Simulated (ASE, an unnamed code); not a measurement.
# ThSiO4 (I4_1/amd) (48 atoms): cost and accuracy of settings, part 2 of 3

Aim: see how far forces, energy, pressure and gap of ThSiO4 (I4_1/amd) (48 atoms) move when the settings change, and what each change costs. A setting counts as converged where the r.m.s. difference of forces stays under 1 % of the r.m.s. force.

unnamed code; Kohn-Sham DFT, PBE, norm-conserving pseudopotentials, plane waves.

The cell: 8 Th, 8 Si and 32 O. Spin–orbit coupling is left out.

So far. Step 4 (Cutoff 913 eV): Forces differ from the reference by 1.1 meV/Å r.m.s., 0.031 % of their size, well within a tolerance of 1 %; the energy by +19 meV/atom. Step 5 (Dispersion D3(BJ)): Forces differ from the reference by 3.6 meV/Å r.m.s., 0.097 % of their size; the pressure by -2.6 GPa.

## (6) Γ point alone

Γ alone is the cheapest sampling; it is sound only if the cell is large enough.

This step: Kohn-Sham DFT, PBE, norm-conserving pseudopotentials, plane waves (unnamed code).

Input file input.yaml:

```yaml
crystal:
  lattice:
    - [7.148, 0.0, 0.0]
    - [0.0, 7.148, 0.0]
    - [0.0, 0.0, 12.618]
  atoms:
    [... the 48 atom lines of step 2 ...]
kpoints:
  mp_grid: { grid: [1, 1, 1] }
hamiltonian:
  xc: pbe
  pseudopotentials: { kind: nc, accuracy: standard }
scf:
  occupations: { method: fixed }
output:
  forces: true
  stress: true
  eigenvalues: true
```

Launch:

```
$ dft run input.yaml --threads 4 --pin off --max-ram 15872MiB --backend cpu --events-out ev --progress --plain --runs-dir out
```

Numbers of over 12 decimals in the logs are rounded to 6 here.

The program printed:

```text
[...]
Crystal: 48 atoms, lattice volume = 644.703 Å³
Basis set: ecut = 1142.878222 eV, 56565 PW (Γ), exchange–correlation on 160×160×288 points (8 copies of the dense FFT grid, shifted against one another)
Bands: 248, of which v1, the nominal top of the filled ones, is band 200 counted from 1 (199 counted from 0)
Symmetry: 1 space group operations
[...]
k-points: 1
[...]
SCF iter   1: F=—  HF=-53187.096250 eV  |F-HF|=—  |Δ(HF+E_count)|=         —  Δρ=1.10e-1  dr2=1.38e2  ethr=3.10e-3  ⟨swp⟩=5.0  Hψ=982  notcnv=0  defer=35
[...]
SCF iter   5: F=—  HF=-53156.947959 eV  |F-HF|=—  |Δ(HF+E_count)|=   2.04e-2  Δρ=2.88e-3  dr2=4.96e-2  ethr=2.71e-4  ⟨swp⟩=5.0  Hψ=319  notcnv=0  defer=30
[...]
SCF iter  11: F=—  HF=-53156.992961 eV  |F-HF|=—  |Δ(HF+E_count)|=   5.90e-7  Δρ=1.41e-5  dr2=9.71e-7  ethr=6.06e-10  ⟨swp⟩=3.0  Hψ=365  notcnv=0  defer=29
SCF iter  12: F=-53156.992961 eV  HF=-53156.992961 eV  |F-HF|=9.97e-9  |Δ(HF+E_count)|=   1.14e-8  Δρ=2.45e-6  dr2=5.96e-8  ethr=2.50e-11  ⟨swp⟩=21.0  Hψ=1964  notcnv=0
SCF 1 converged in 12 iterations: F = -53156.992961 eV  dr2 = 5.96e-8
SCF converged after 12 iterations
Free energy (F): -53156.992961 eV
[...]
Internal energy: -53156.992961 eV  (E = F + TS)
E sigma→0 (E₀):  -53156.992961 eV
Fermi energy:    9.274701 eV
[...]
Σ components = -53156.992961   (vs F -53156.992961, Δ=0.00e0)
--- Forces (eV/Å), atoms counted from 1 ---
  atom   1  Th     0.09152621     0.47592545     0.25011112
  atom   2  Th    -0.59353476    -0.38327937     0.18217077
  atom   3  Th     0.47855148    -0.63672795     0.02680865
  atom   4  Th    -0.13310654     0.14680210     0.80887578
[...]
atom  48  O      0.01423960    -6.03029809     5.38672570
  max |Σ_I F_I| component: 4.83e-5 eV/Å
--- Stress (GPa, compression-positive) ---
       16.658737       0.041298      -0.349756
        0.041298      17.225659       0.893322
       -0.349756       0.893322      20.200469
  P = ⅓ Tr σ = 18.0283 GPa (180.283 kbar)
--- Band table (eV) ---
[...]
```

Wall time 38 s (4 threads of AMD EPYC 7571, shared host); peak memory 2.2 GiB; 2.4 min of CPU time.

Forces differ from the reference by 173 meV/Å r.m.s., 4.7 % of their size, over a tolerance of 1 %; the energy by +38 meV/atom, the pressure by -0.11 GPa and the gap by -0.056 eV.

## (7) Support functions medium

With localised support functions most steps grow linearly with size, though the diagonalisation grows faster unless the density matrix is cut; this run measures error and cost at this size. The level medium gives here a grid of 72×72×120 points and a radius of 3.67 Å.

This step: Kohn-Sham DFT, PBE, norm-conserving pseudopotentials, localised support functions (medium) (unnamed code).

input.yaml, the sections that differ from step 6:

```yaml
kpoints:
  mp_grid: { grid: [2, 2, 1] }
scf:
  occupations: { method: fixed }
  eigensolver: { kind: { support_functions: { accuracy: medium } } }
  max_iter: 150
# crystal, hamiltonian, output: as in step 6
```

The program printed:

```text
Warning: scf.eigensolver.kind.support_functions: disabling space-group detection — the functions' gradient is summed over unrotated k-points, so no spatial operation reduces the k-mesh or symmetrises the density; time reversal is kept, so that k and −k are solved as one point where they differ and the mesh holds both, and exact exchange and, on two spinor components, a DFT+U term hold to it where the run has them: [...]
settings of this run that can trade accuracy for cost: scf.eigensolver.kind.support_functions [...]
[...]
Crystal: 48 atoms, lattice volume = 644.703 Å³
Basis set: ecut = 1142.878222 eV, 56565 PW (Γ), exchange–correlation on 162×162×288 points (8 copies of the dense FFT grid, shifted against one another)
Bands: 240, of which v1, the nominal top of the filled ones, is band 200 counted from 1 (199 counted from 0)
Symmetry: 1 space group operations
k-points: 4
[...]
Eigensolver: Support functions (medium, 72×72×120 points, laid for a spacing of at most 0.106857 Å, radius 3.670011 Å, 1 species' potentials softened for the grid, 3 wholly corrected for its errors in the mean over positions, 3 with the egg-box correction, energy correction by stochastic trace)
[...]
SCF iter   1: F=—  HF=-53154.755017 eV  |F-HF|=—  |Δ(HF+E_count)|=         —  Δρ=1.17e-1  dr2=1.74e2  ethr=1.00e-1
[...]
SCF iter  12: F=—  HF=-53158.838548 eV  |F-HF|=—  |Δ(HF+E_count)|=   8.81e-4  Δρ=2.69e-5  dr2=7.21e-6  ethr=9.02e-9  κ⁻¹=1.2e-6(r=7)
SCF iter  13: F=-53158.839296 eV  HF=-53158.839296 eV  |F-HF|=6.92e-8  |Δ(HF+E_count)|=   7.48e-4  Δρ=1.07e-5  dr2=7.51e-7  ethr=1.80e-9
SCF 1 converged in 13 iterations: F = -53158.850526 eV  dr2 = 7.51e-7
SCF converged after 13 iterations
Stability not checked: this state was not tested for a lower state beside it, because the mixer in use, unlike msr1, does not test its closes by its own steps (another_mixer; see scf.mixing.algorithm and scf.lower_state_search)
Free energy (F): -53158.850526 eV
[...]
Internal energy: -53158.850526 eV  (E = F + TS)
E sigma→0 (E₀):  -53158.850526 eV
Fermi energy:    9.250362 eV
[...]
Σ components = -53158.850526   (vs F -53158.850526, Δ=0.00e0)
--- Forces (eV/Å), atoms counted from 1 ---
  atom   1  Th     0.13097697     0.49304679     0.24132877
  atom   2  Th    -0.61506914    -0.43124316     0.17045473
  atom   3  Th     0.53909500    -0.67128149     0.03508454
  atom   4  Th    -0.14961066     0.14484988     0.80636493
[...]
atom  48  O      0.01243449    -6.01724933     5.73760805
  max |Σ_I F_I| component: 2.35e-3 eV/Å
--- Stress (GPa, compression-positive) ---
       17.413323       0.040054      -0.359863
        0.040054      18.049640       0.889616
       -0.359861       0.889618      18.956018
  P = ⅓ Tr σ = 18.1397 GPa (181.397 kbar)
--- Band table (eV) ---
[...]
```

Elapsed: 16 min, on 4 threads; peak memory 6.7 GiB; 61 min of CPU time.

The program notes that the band table was not solved further than the SCF left it and it switched symmetry off.

Keys that differ from the reference: support_functions.accuracy = "medium" and scf.max_iter = 150.

Forces differ from the reference by 0.44 meV/Å r.m.s., 0.012 % of their size, well within a tolerance of 1 %; the energy by -0.85 meV/atom. It took 16 min and 13 cycles; the reference's time can't be set against it, since the two runs asked for unlike analyses.

## (8) Cutoff 1427 eV

The basis is enlarged, to see how much basis error the reference still holds. It goes from 1142.88 to 1427 eV.

This step: Kohn-Sham DFT, PBE, norm-conserving pseudopotentials, plane waves (unnamed code).

input.yaml, the sections that differ from step 7:

```yaml
scf:
  occupations: { method: fixed }
basis:
  ecutwfc: "1427 eV"
# crystal, kpoints, hamiltonian, output: as in step 7
```

The program printed:

```text
[...]
Crystal: 48 atoms, lattice volume = 644.703 Å³
Basis set: ecut = 1427 eV, 78889 PW (Γ), exchange–correlation on 180×180×320 points (8 copies of the dense FFT grid, shifted against one another)
Bands: 248, of which v1, the nominal top of the filled ones, is band 200 counted from 1 (199 counted from 0)
Symmetry: 1 space group operations
[...]
k-points: 4
[...]
SCF iter   1: F=—  HF=-53189.473499 eV  |F-HF|=—  |Δ(HF+E_count)|=         —  Δρ=1.11e-1  dr2=1.44e2  ethr=3.10e-3  ⟨swp⟩=5.0  Hψ=3863  notcnv=0  defer=126
[...]
SCF iter   5: F=—  HF=-53158.780436 eV  |F-HF|=—  |Δ(HF+E_count)|=   2.70e-2  Δρ=2.75e-3  dr2=4.67e-2  ethr=2.68e-4  ⟨swp⟩=5.0  Hψ=1409  notcnv=0  defer=119
[...]
SCF iter  11: F=—  HF=-53158.821242 eV  |F-HF|=—  |Δ(HF+E_count)|=   2.86e-7  Δρ=1.06e-5  dr2=5.41e-7  ethr=5.66e-10  ⟨swp⟩=2.0  Hψ=1592  notcnv=0  defer=109
SCF iter  12: F=-53158.821242 eV  HF=-53158.821242 eV  |F-HF|=3.22e-9  |Δ(HF+E_count)|=   7.98e-8  Δρ=2.14e-6  dr2=4.41e-8  ethr=2.50e-11  ⟨swp⟩=21.0  Hψ=7213  notcnv=0
SCF 1 converged in 12 iterations: F = -53158.821242 eV  dr2 = 4.41e-8
SCF converged after 12 iterations
Free energy (F): -53158.821242 eV
[...]
Internal energy: -53158.821242 eV  (E = F + TS)
E sigma→0 (E₀):  -53158.821242 eV
Fermi energy:    9.250105 eV
[...]
Σ components = -53158.821242   (vs F -53158.821242, Δ=0.00e0)
--- Forces (eV/Å), atoms counted from 1 ---
  atom   1  Th     0.13085932     0.49246460     0.24120842
  atom   2  Th    -0.61528811    -0.43126566     0.16931123
  atom   3  Th     0.53906185    -0.67080133     0.03441606
  atom   4  Th    -0.14981174     0.14465661     0.80533137
[...]
atom  48  O      0.01242817    -6.01769405     5.73770719
  max |Σ_I F_I| component: 4.49e-5 eV/Å
--- Stress (GPa, compression-positive) ---
       17.409236       0.040131      -0.359702
        0.040131      18.045910       0.889747
       -0.359702       0.889747      18.955536
  P = ⅓ Tr σ = 18.1369 GPa (181.369 kbar)
--- Band table (eV) ---
[...]
```

Elapsed: 3.8 min, on 4 threads; peak memory 9.7 GiB.

The program notes that it cut back its work space to fit the memory limit.

Forces differ from the reference by 0.11 meV/Å r.m.s., 0.003 % of their size, well within a tolerance of 1 %; the energy by -0.24 meV/atom.

## (9) All settings compared

Each row is set against the plane-wave reference (Kohn-Sham DFT, PBE, norm-conserving pseudopotentials, plane waves; r.m.s. force component 3.71 eV/Å). Energies are set beside the reference only for runs with its functional, potentials and electron count. The program adds a Pulay correction for the finite basis to its stress, so pressure follows the cutoff otherwise than in a code without one. Times are for 4 threads of AMD EPYC 7571, shared host. The reference's time includes the DOS and grids, which some other runs skip.

| run | Δ force, r.m.s. (meV/Å) | share of r.m.s. force (%) | Δ energy (meV/atom) | Δ pressure (GPa) | Δ gap (eV) | cycles | time | host memory (GiB) |
| --- | --- | --- | --- | --- | --- | --- | --- | --- |
| reference | - | - | - | - | - | 12 | 4 min | 11 |
| cutoff 685 eV | 40.8 | 1.10 | 411 | 0.724 | 0.118 | 12 | 66 s | 5.2 |
| cutoff 913 eV | 1.15 | 0.031 | 19.0 | -0.0181 | 0.0013 | 12 | 1.8 min | 7.7 |
| dispersion D3(BJ) | 3.61 | 0.0973 | - | -2.60 | 0 | 12 | 2.6 min | 11 |
| Γ point alone | 173 | 4.65 | 37.9 | -0.109 | -0.0562 | 12 | 38 s | 2.2 |
| support functions medium | 0.442 | 0.0119 | -0.847 | 0.0021 | -5.0e-4 | 13 | 16 min | 6.7 |
| cutoff 1427 eV | 0.112 | 0.003 | -0.237 | -7.0e-4 | 0 | 12 | 3.8 min | 9.7 |

## (10) What the reference run shows

With the settings judged, the reference run is read for its physics.

Length of the force by element:

```
element  coordination  atoms  mean length of the force (eV/Å)  spread  least   most
      O           all     32                             7.72    1.05   5.49   10.3
     Si           all      8                             2.01   0.653   1.02   3.11
     Th           all      8                            0.617   0.173  0.354  0.861
```

Löwdin charges by element (they lack the spilled electrons, 0.048 e an atom on average):

```
element  coordination  atoms  mean charge (e)  spread   least    most
      O           all     32           -0.724  0.0078  -0.739  -0.708
     Si           all      8             1.79  0.0042    1.78    1.80
     Th           all      8             1.39  0.0066    1.38    1.40
```

Density of states as counts of states in windows of 1 eV (from the Fermi level), total and the larger projections:

```csv
from (eV),to (eV),total,O p,Th d,Si p,O s,Th p
-18,-17,32.1,0.3,1.3,4.0,21.3,4.4
-17,-16,7.5,0.1,0.4,0.9,5.6,0.4
-16,-15,17.8,1.1,0.1,0.2,1.6,14.7
-15,-14,29.6,1.7,0.1,0.6,5.1,21.7
-14,-13,0.6,0.0,0.0,0.0,0.1,0.5
-13,-7,0.0,0.0,0.0,0.0,0.0,0.0
-7,-6,4.0,2.7,0.4,0.0,0.3,0.0
-6,-5,11.8,8.3,0.5,0.1,1.3,0.3
-5,-4,35.9,26.2,3.0,3.6,1.2,0.4
-4,-3,22.3,17.5,1.7,1.1,0.5,0.5
-3,-2,40.0,34.1,2.6,0.4,0.3,0.6
-2,-1,42.8,38.0,1.8,0.4,0.1,0.6
-1,0,34.8,31.8,0.9,0.1,0.1,0.3
0,1,0.4,0.4,0.0,0.0,0.0,0.0
1,3,0.0,0.0,0.0,0.0,0.0,0.0
3,4,4.1,0.1,0.4,0.0,0.0,0.0
```

With fixed occupations the program's Fermi level is the highest filled level; weight inside the gap is the broadening of levels at its edges.

Between -26 and -18 eV lie 24 more states.

The stored curve holds about 304 of the 400 electrons; the rest, give or take the few that broadening carries across the Fermi level, lie in deeper levels below its range.

The levels nearest the highest filled one (over half full), pooled over k-points and spins:

```
level less the highest filled one (eV)  occupation
                                -0.192           2
                                -0.187           2
                                -0.186           2
                                -0.177           2
                                -0.155           2
                                     0           2
                                  3.84           0
                                  3.85           0
                                  3.85           0
                                  3.87           0
                                  3.89           0
                                  3.89           0
```

Valence density in the ac plane at fractional y = 0.000, with atoms of Th and Si and O within 0.2 Å of it. It is the smooth field of the valence electrons, not physical close to the nuclei.

Ten even steps from '_' (0.0 e/Å³) to '@' (7.7 e/Å³), each cell a mean:
```
%%%%::____________________________..++@@
::..____________::++**--..__________..::
______..______..**%%==@@--______....____
__..==**++..__..==@@%%##::____--**++::__
__..++**++..______..::..______--****--__
____......______________________......__
________________________________________
________________________________________
________________________________________
__________..----..____..::--::__________
**--..____==****::____..++****..____::++
==@@--____..----..______::==--..__..**%%
%%##::______________________________==@@
::..____________..==++::..____________..
______..______..**@@**@@--______..______
__..==**++..__..++@@##%%::____--**++::__
__..++**++..____..::--..______--****::__
____......______________________....____
________________________________________
________________________________________
________________________________________
__________..----..____..--==--__________
++--..____==****--____..++****..____..++
++@@--____..==--..______::--::____..**%%
```
Columns run along a (7.1 Å), rows up along c (12.6 Å). Atoms in or near the plane, at fractional coordinates: Th at (0.00, 0.00), Th at (0.50, 0.37), Si at (0.00, 0.25), Si at (0.50, 0.12), O at (0.67, 0.06), O at (0.83, 0.32), O at (0.17, 0.32), O at (0.33, 0.05), Th at (0.00, 0.50), Th at (0.50, 0.88), Si at (0.00, 0.75), Si at (0.50, 0.63), O at (0.67, 0.55), O at (0.83, 0.82) and more.

Electrostatic potential energy in the ac plane at fractional y = 0.000, with atoms of Th and Si and O within 0.2 Å of it. With pseudopotentials it is smooth inside the atoms' cores, unlike the true potential.

Ten even steps from '_' (-111 eV) to '@' (15 eV), each cell a mean:
```
--..**%%@@@@@@@@@@%%%%%%@@@@@@@@@@##--..
++##%%@@@@@@@@%%**--::==##@@@@@@@@@@##**
@@@@@@@@@@@@@@##..--##__++%%@@@@@@@@@@@@
@@@@##==**@@@@##--..--..**%%@@%%++++%%@@
####**==**@@@@@@%%****##%%@@@@%%==++####
==**%%%%@@@@@@@@@@@@@@@@@@@@@@@@@@%%##++
++**%%@@@@@@@@@@@@@@@@@@@@@@@@@@@@@@%%**
%%@@@@@@@@@@@@@@%%####%%@@@@@@@@@@@@@@%%
@@@@@@@@@@@@@@@@##++==**%%@@@@@@@@@@@@@@
%%%%@@@@@@@@######**++######%%@@@@@@@@%%
::==##@@@@##--==%%%%%%%%**--++@@@@%%**--
##__++%%@@%%##%%@@@@@@@@%%##%%@@@@##..--
--..**%%@@@@@@@@@@%%%%@@@@@@@@@@@@##==..
**##%%@@@@@@@@%%##==--++%%@@@@@@@@@@%%**
@@@@@@@@@@@@@@##::::**__++%%@@@@@@@@@@@@
@@@@##==**@@@@##--..==__++%%@@##++++%%@@
##%%**==**@@@@%%##++++**%%@@@@##==++####
==**%%@@@@@@@@@@@@@@@@@@@@@@@@@@@@%%##++
++##%%@@@@@@@@@@@@@@@@@@@@@@@@@@@@@@##**
%%@@@@@@@@@@@@@@%%%%##%%@@@@@@@@@@@@@@%%
@@@@@@@@@@@@@@@@##++==**%%@@@@@@@@@@@@@@
%%%%@@@@@@@@######**++**####%%@@@@@@@@%%
::++##@@@@##--==##%%%%%%**--++@@@@%%**--
##__++%%@@@@####@@@@@@@@%%##%%@@@@##::--
```
Columns run along a (7.1 Å; values clipped at the 3rd and 97th percentile), rows up along c (12.6 Å). Atoms in or near the plane, at fractional coordinates: Th at (0.00, 0.00), Th at (0.50, 0.37), Si at (0.00, 0.25), Si at (0.50, 0.12), O at (0.67, 0.06), O at (0.83, 0.32), O at (0.17, 0.32), O at (0.33, 0.05), Th at (0.00, 0.50), Th at (0.50, 0.88), Si at (0.00, 0.75), Si at (0.50, 0.63), O at (0.67, 0.55), O at (0.83, 0.82) and more.

Mean Löwdin charges: O -0.72, Si +1.79, Th +1.39 e (they miss 0.57 % of the electrons, so they add up to more than the cell's charge).

[end of part 2 of 3]

[Logs are printed without paths, hosts, clocks, repeated set-up lines and the standing remarks that a program may print on its own settings, such as how far it seeks lower states.]

[Hosts, paths, dates, database ids (printed as entryN), source tags and the programs' standing remarks are cut or masked in the printed files.]
